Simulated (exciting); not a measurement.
**Core excitons at the Br K edge of TlBr**

How far do the exchange and direct terms reshape the Br K edge of TlBr?

Calculated with exciting sodium; X-ray absorption, core-level Bethe-Salpeter equation, exchange and statically screened direct term, Tamm-Dancoff, all-electron LAPW+lo LDA.

Report form: the programs' logs are mostly left out.

### Step 1. The starting structure

Symmetry: Fm-3m, No. 225, cubic system. Conventional cell: a = 6.684 Å, b = 6.684 Å, c = 6.684 Å, α = 90.00°, β = 90.00°, γ = 90.00°. Nearest to Tl lie 6 Br at 3.34 Å. Nearest to Br lie 6 Tl at 3.34 Å. Farther neighbours and most contacts between anions are not listed.

Coordinates:

```
Tl Br
1.0
     0.00000    3.34204    3.34204
     3.34204    0.00000    3.34204
     3.34204    3.34204    0.00000
Tl Br
1 1
Direct
  0.00000 0.00000 0.00000
  0.50000 0.50000 0.50000
```

Differences between curves are given as r.m.s. difference over r.m.s. height.

### Step 2. The self-consistent potential

The species files are the program's own, with muffin-tin radii set in the input.

input.xml

```
<input>
  <title>TlBr</title>
  <structure speciespath="." autormt="false" epslat="1.0e-5">
    <crystal>
      <basevect>0.0000000000 6.3155436289 6.3155436289</basevect>
      <basevect>6.3155436289 0.0000000000 6.3155436289</basevect>
      <basevect>6.3155436289 6.3155436289 0.0000000000</basevect>
    </crystal>
    <species speciesfile="Tl.xml" rmt="2.300">
      <atom coord="0.0000000000 0.0000000000 0.0000000000"/>
    </species>
    <species speciesfile="Br.xml" rmt="2.300">
      <atom coord="0.5000000000 0.5000000000 0.5000000000"/>
    </species>
  </structure>
  <groundstate do="fromscratch" xctype="LDA_PW" ngridk="4 4 4" rgkmax="7" gmaxvr="14" nempty="8" swidth="0.001" maxscl="100" epsengy="1e-5"/>
</input>
```

Started as:

```sh
$ OMP_NUM_THREADS=1 mpirun -n 4 exciting
```

Elapsed: 33 s, on 4 MPI ranks of Intel Xeon at 2.70GHz, shared host.

The warnings file holds hints only, no warning.

The mesh shows a gap of 1.96 eV. Core levels (Dirac, from the valence top):

| atom | level | energy (eV) |
| --- | --- | --- |
| Br | 2s1/2 | -1722.6 |
| Br | 2p1/2 | -1552.0 |
| Br | 2p3/2 | -1504.6 |
| Br | 3s1/2 | -229.9 |
| Br | 3p1/2 | -170.6 |
| Br | 3p3/2 | -163.8 |

### Step 3. A richer basis for the empty states

Each species file gets more local orbitals, built from u and its energy derivative at 0.15 Ha and u at 0.9 Ha.

input.xml is that of step 2.

SPECIES.xml, added lines

```
<lo l="L">  <!-- L = 0, 1, 2, and 3 from Cs on -->
  <wf matchingOrder="0" trialEnergy="0.1500" searchE="false"/>
  <wf matchingOrder="1" trialEnergy="0.1500" searchE="false"/>
  <wf matchingOrder="0" trialEnergy="0.9000" searchE="false"/>
</lo>
```

Started as:

```sh
$ OMP_NUM_THREADS=1 mpirun -n 4 exciting
```

It took 33 s on 4 MPI ranks.

Against the first ground state the total energy moves by -4 meV an atom and the gap by 0.00 eV.

### Step 4. Screening, kernels and BSE for Br atom 2

The absorber has 6 Tl at 3.34 Å (octahedral, site symmetry m-3m).

Changes to input.xml since step 3:

```diff
@@ -15,3 +15,20 @@
   </structure>
-  <groundstate do="fromscratch" xctype="LDA_PW" ngridk="4 4 4" rgkmax="7" gmaxvr="14" nempty="8" swidth="0.001" maxscl="100" epsengy="1e-5"/>
+  <groundstate do="skip" xctype="LDA_PW" ngridk="4 4 4" rgkmax="7" gmaxvr="14" nempty="8" swidth="0.001" maxscl="100" epsengy="1e-5"/>
+  <xs xstype="BSE" ngridk="4 4 4" ngridq="4 4 4" vkloff="0.097 0.273 0.493" rgkmax="7" nempty="31" gqmax="3" lmaxapwwf="5" lmaxemat="2" broad="0.04630" tevout="true">
+    <energywindow intv="487.818 489.435" points="439"/>
+    <screening screentype="full" nempty="53"/>
+    <BSE xas="true" xasspecies="2" xasatom="1" xasedge="K" bsetype="singlet" nstlxas="1 27"/>
+    <qpointset>
+      <qpoint>0 0 0</qpoint>
+    </qpointset>
+    <plan>
+      <doonly task="xsgeneigvec"/>
+      <doonly task="writepmatxs"/>
+      <doonly task="scrgeneigvec"/>
+      <doonly task="scrwritepmat"/>
+      <doonly task="screen"/>
+      <doonly task="scrcoulint"/>
+      <doonly task="exccoulint"/>
+    </plan>
+  </xs>
 </input>
```

input.xml for the last start (plan only)

```
  <plan>
    <doonly task="bse"/>
  </plan>
```

Started as:

```sh
$ OMP_NUM_THREADS=1 mpirun -n 4 exciting
$ OMP_NUM_THREADS=4 exciting
```

The job ended after 23 min (4 MPI ranks).

Wall time by task: xsgeneigvec 8.9 s, writepmatxs 12 s, scrgeneigvec 5.2 s, scrwritepmat 6 s, screen 78 s, scrcoulint 5 min, exccoulint 15 min, bse 54 s.

The Br K spectrum of Br atom 2 (energy from the Kohn–Sham onset, core level to the lowest empty state found on the meshes used, 13286.19 eV; the ground-state mesh sets it, and the shifted mesh has its lowest transition 0.32 eV above it; Im ε scaled to the maximum of the singlet run; cut below the end of the band set):

| E (eV) | Im ε |
| --- | --- |
| -8.5 | 0.03 |
| -8.0 | 0.03 |
| -7.5 | 0.03 |
| -7.0 | 0.04 |
| -6.5 | 0.04 |
| -6.0 | 0.05 |
| -5.5 | 0.05 |
| -5.0 | 0.06 |
| -4.5 | 0.07 |
| -4.0 | 0.08 |
| -3.5 | 0.10 |
| -3.0 | 0.12 |
| -2.5 | 0.15 |
| -2.0 | 0.19 |
| -1.5 | 0.25 |
| -1.0 | 0.35 |
| -0.5 | 0.50 |
| 0.0 | 0.69 |
| 0.5 | 0.88 |
| 1.0 | 0.99 |
| 1.5 | 0.98 |
| 2.0 | 0.84 |
| 2.5 | 0.65 |
| 3.0 | 0.48 |
| 3.5 | 0.37 |
| 4.0 | 0.30 |
| 4.5 | 0.26 |
| 5.0 | 0.25 |
| 5.5 | 0.26 |
| 6.0 | 0.28 |
| 6.5 | 0.31 |
| 7.0 | 0.34 |
| 7.5 | 0.39 |
| 8.0 | 0.44 |
| 8.5 | 0.50 |
| 9.0 | 0.55 |
| 9.5 | 0.59 |
| 10.0 | 0.60 |
| 10.5 | 0.58 |
| 11.0 | 0.54 |
| 11.5 | 0.51 |
| 12.0 | 0.49 |
| 12.5 | 0.48 |
| 13.0 | 0.48 |
| 13.5 | 0.49 |
| 14.0 | 0.50 |
| 14.5 | 0.51 |
| 15.0 | 0.52 |
| 15.5 | 0.52 |
| 16.0 | 0.51 |
| 16.5 | 0.48 |
| 17.0 | 0.44 |
| 17.5 | 0.40 |
| 18.0 | 0.37 |
| 18.5 | 0.35 |
| 19.0 | 0.33 |
| 19.5 | 0.31 |
| 20.0 | 0.29 |
| 20.5 | 0.28 |
| 21.0 | 0.28 |

Maxima (height): 1.2 eV (1.00), 9.9 eV (0.60) and 15.3 eV (0.53).

The Hamiltonian has 3456 rows. The lowest groups of eigenvalues and the brightest ones, on the scale above (the program counts from the shifted mesh's onset, 0.32 eV higher). Core spinors bring spin-forbidden partners, so dark means forbidden by spin or by symmetry, and the shifted mesh splits states that symmetry would keep together:

| energy (eV) | states within 10 meV | relative strength |
| --- | --- | --- |
| -0.420 | 2 | 0.021 |
| -0.118 | 2 | 0.0032 |
| -0.103 | 4 | 0.021 |
| 0.056 | 2 | 0.60 |
| 0.233 | 4 | 0.24 |
| 0.254 | 4 | 0.53 |
| 0.397 | 2 | 0.67 |
| 0.572 | 4 | 0.67 |
| 1.207 | 4 | 1.00 |
| 1.406 | 2 | 0.98 |
| 1.451 | 2 | 0.71 |
| 1.552 | 2 | 0.97 |
| 1.705 | 4 | 0.99 |

### Step 5. Independent particles

Changes to input.xml since step 4:

```diff
@@ -19,3 +19,3 @@
     <screening screentype="full" nempty="53"/>
-    <BSE xas="true" xasspecies="2" xasatom="1" xasedge="K" bsetype="singlet" nstlxas="1 27"/>
+    <BSE xas="true" xasspecies="2" xasatom="1" xasedge="K" bsetype="IP" nstlxas="1 27"/>
     <qpointset>
@@ -24,9 +24,3 @@
     <plan>
-      <doonly task="xsgeneigvec"/>
-      <doonly task="writepmatxs"/>
-      <doonly task="scrgeneigvec"/>
-      <doonly task="scrwritepmat"/>
-      <doonly task="screen"/>
-      <doonly task="scrcoulint"/>
-      <doonly task="exccoulint"/>
+      <doonly task="bse"/>
     </plan>
```

Started as:

```sh
$ OMP_NUM_THREADS=4 exciting
```

Wall time 3 s (4 threads).

Maxima (height): 2.8 eV (0.78), 11.4 eV (0.53) and 16.9 eV (0.61). The spectrum differs from the singlet run by 44 % r.m.s. Moving the earlier curve by +1.7 eV leaves 20 %. The highest maximum lies at 2.8 eV (0.78), against 1.2 eV (1.00).

### Step 6. Exchange alone

Changes to input.xml since step 5:

```diff
@@ -19,3 +19,3 @@
     <screening screentype="full" nempty="53"/>
-    <BSE xas="true" xasspecies="2" xasatom="1" xasedge="K" bsetype="IP" nstlxas="1 27"/>
+    <BSE xas="true" xasspecies="2" xasatom="1" xasedge="K" bsetype="RPA" nstlxas="1 27"/>
     <qpointset>
```

Started as:

```sh
$ OMP_NUM_THREADS=4 exciting
```

Run time: 54 s. Hardware: 4 threads.

Maxima (height): 2.8 eV (0.78), 11.4 eV (0.53) and 16.9 eV (0.61). The spectrum is that of the independent-particle run within 1 %.

### Step 7. Coarser mesh

Changed against the first singlet run: k mesh from 4×4×4 to 2×2×2.

Changes to input.xml since step 6:

```diff
@@ -16,6 +16,6 @@
   <groundstate do="skip" xctype="LDA_PW" ngridk="4 4 4" rgkmax="7" gmaxvr="14" nempty="8" swidth="0.001" maxscl="100" epsengy="1e-5"/>
-  <xs xstype="BSE" ngridk="4 4 4" ngridq="4 4 4" vkloff="0.097 0.273 0.493" rgkmax="7" nempty="31" gqmax="3" lmaxapwwf="5" lmaxemat="2" broad="0.04630" tevout="true">
+  <xs xstype="BSE" ngridk="2 2 2" ngridq="2 2 2" vkloff="0.097 0.273 0.493" rgkmax="7" nempty="31" gqmax="3" lmaxapwwf="5" lmaxemat="2" broad="0.04630" tevout="true">
     <energywindow intv="487.818 489.435" points="439"/>
     <screening screentype="full" nempty="53"/>
-    <BSE xas="true" xasspecies="2" xasatom="1" xasedge="K" bsetype="RPA" nstlxas="1 27"/>
+    <BSE xas="true" xasspecies="2" xasatom="1" xasedge="K" bsetype="singlet" nstlxas="1 27"/>
     <qpointset>
@@ -24,3 +24,9 @@
     <plan>
-      <doonly task="bse"/>
+      <doonly task="xsgeneigvec"/>
+      <doonly task="writepmatxs"/>
+      <doonly task="scrgeneigvec"/>
+      <doonly task="scrwritepmat"/>
+      <doonly task="screen"/>
+      <doonly task="scrcoulint"/>
+      <doonly task="exccoulint"/>
     </plan>
```

input.xml for the last start (plan only)

```
  <plan>
    <doonly task="bse"/>
  </plan>
```

Started as:

```sh
$ OMP_NUM_THREADS=1 mpirun -n 4 exciting
$ OMP_NUM_THREADS=4 exciting
```

Wall time 2.8 min (4 MPI ranks).

These settings are cheaper. Against the singlet run the r.m.s. difference is 5 %. The first bright state moves from 0.06 to -0.47 eV. The lowest bare transition of this run lies at 0.89 eV, against 0.32. A coarse mesh samples few band energies, and it inflates the long-range part of the attraction.

| E (eV) | first run | this run |
| --- | --- | --- |
| -8.0 | 0.03 | 0.03 |
| -7.0 | 0.04 | 0.04 |
| -6.0 | 0.05 | 0.05 |
| -5.0 | 0.06 | 0.06 |
| -4.0 | 0.08 | 0.08 |
| -3.0 | 0.12 | 0.12 |
| -2.0 | 0.19 | 0.20 |
| -1.0 | 0.35 | 0.38 |
| 0.0 | 0.69 | 0.70 |
| 1.0 | 0.99 | 1.00 |
| 2.0 | 0.84 | 0.80 |
| 3.0 | 0.48 | 0.43 |
| 4.0 | 0.30 | 0.28 |
| 5.0 | 0.25 | 0.25 |
| 6.0 | 0.28 | 0.28 |
| 7.0 | 0.34 | 0.36 |
| 8.0 | 0.44 | 0.48 |
| 9.0 | 0.55 | 0.56 |
| 10.0 | 0.60 | 0.58 |
| 11.0 | 0.54 | 0.54 |
| 12.0 | 0.49 | 0.50 |
| 13.0 | 0.48 | 0.50 |
| 14.0 | 0.50 | 0.50 |
| 15.0 | 0.52 | 0.50 |
| 16.0 | 0.51 | 0.47 |
| 17.0 | 0.44 | 0.41 |
| 18.0 | 0.37 | 0.41 |
| 19.0 | 0.33 | 0.37 |
| 20.0 | 0.29 | 0.30 |
| 21.0 | 0.28 | 0.29 |

### Step 8. From independent particles to the full kernel

| level | curve passes 0.15 (eV) | highest maximum (eV) | its height |
| --- | --- | --- | --- |
| IP | -0.5 | 2.8 | 0.78 |
| RPA | -0.5 | 2.8 | 0.78 |
| singlet | -2.4 | 1.2 | 1.00 |

| E (eV) | IP | RPA | singlet |
| --- | --- | --- | --- |
| -8.0 | 0.02 | 0.02 | 0.03 |
| -7.0 | 0.02 | 0.02 | 0.04 |
| -6.0 | 0.03 | 0.03 | 0.05 |
| -5.0 | 0.03 | 0.03 | 0.06 |
| -4.0 | 0.04 | 0.04 | 0.08 |
| -3.0 | 0.06 | 0.06 | 0.12 |
| -2.0 | 0.08 | 0.08 | 0.19 |
| -1.0 | 0.12 | 0.12 | 0.35 |
| 0.0 | 0.21 | 0.21 | 0.69 |
| 1.0 | 0.37 | 0.37 | 0.99 |
| 2.0 | 0.62 | 0.62 | 0.84 |
| 3.0 | 0.77 | 0.77 | 0.48 |
| 4.0 | 0.51 | 0.51 | 0.30 |
| 5.0 | 0.30 | 0.30 | 0.25 |
| 6.0 | 0.24 | 0.24 | 0.28 |
| 7.0 | 0.24 | 0.24 | 0.34 |
| 8.0 | 0.28 | 0.28 | 0.44 |
| 9.0 | 0.36 | 0.36 | 0.55 |
| 10.0 | 0.45 | 0.45 | 0.60 |
| 11.0 | 0.52 | 0.52 | 0.54 |
| 12.0 | 0.52 | 0.52 | 0.49 |
| 13.0 | 0.50 | 0.50 | 0.48 |
| 14.0 | 0.51 | 0.51 | 0.50 |
| 15.0 | 0.54 | 0.54 | 0.52 |
| 16.0 | 0.59 | 0.59 | 0.51 |
| 17.0 | 0.61 | 0.61 | 0.44 |
| 18.0 | 0.57 | 0.57 | 0.37 |
| 19.0 | 0.52 | 0.52 | 0.33 |
| 20.0 | 0.49 | 0.49 | 0.29 |
| 21.0 | 0.44 | 0.44 | 0.28 |

### Step 9. Outcome

```
absorber and edge   : Br K, atom 2
surroundings        : 6 Tl at 3.34 Å (octahedral, site symmetry m-3m)
first bright state  : 0.06 eV from the Kohn–Sham onset, on this mesh
highest maximum     : 1.2 eV
cost of the BSE run : 23 min on 4 MPI ranks of Intel Xeon at 2.70GHz, shared host; the last task ran on as many threads
```

Is a core exciton bound? Undecided on this mesh: the first bright state (over 5 % of the brightest) lies at 0.06 eV from the Kohn–Sham onset and at -0.27 eV from the lowest bare transition of its own mesh; weaker or dark states reach down to -0.42 eV. Exchange alone changes the independent-particle spectrum by 0.0 % r.m.s. Binding energies aren't converged on 64 k points, and fine structure above the first lines is partly noise of the mesh. Exchange and the short-range direct term aren't converged in the kernel cutoff. The zero comes from the unshifted 4×4×4 ground-state mesh; it is exact only where the band minimum lies on that mesh. The Kohn–Sham onset, 13286 eV, is no photon energy: the scale needs a rigid shift. Bands and screening come from semilocal DFT, whose small gap overscreens. Vibrations and energy-dependent lifetimes are left out. The structure is a Materials Project entry, computed there, and may be a hypothetical form.

[Logs are printed without paths, hosts, clocks, repeated set-up lines and the standing remarks that a program may print on its own settings, such as how far it seeks lower states.]

[Hosts, paths, dates, database ids (printed as entryN), source tags and the programs' standing remarks are cut or masked in the printed files.]
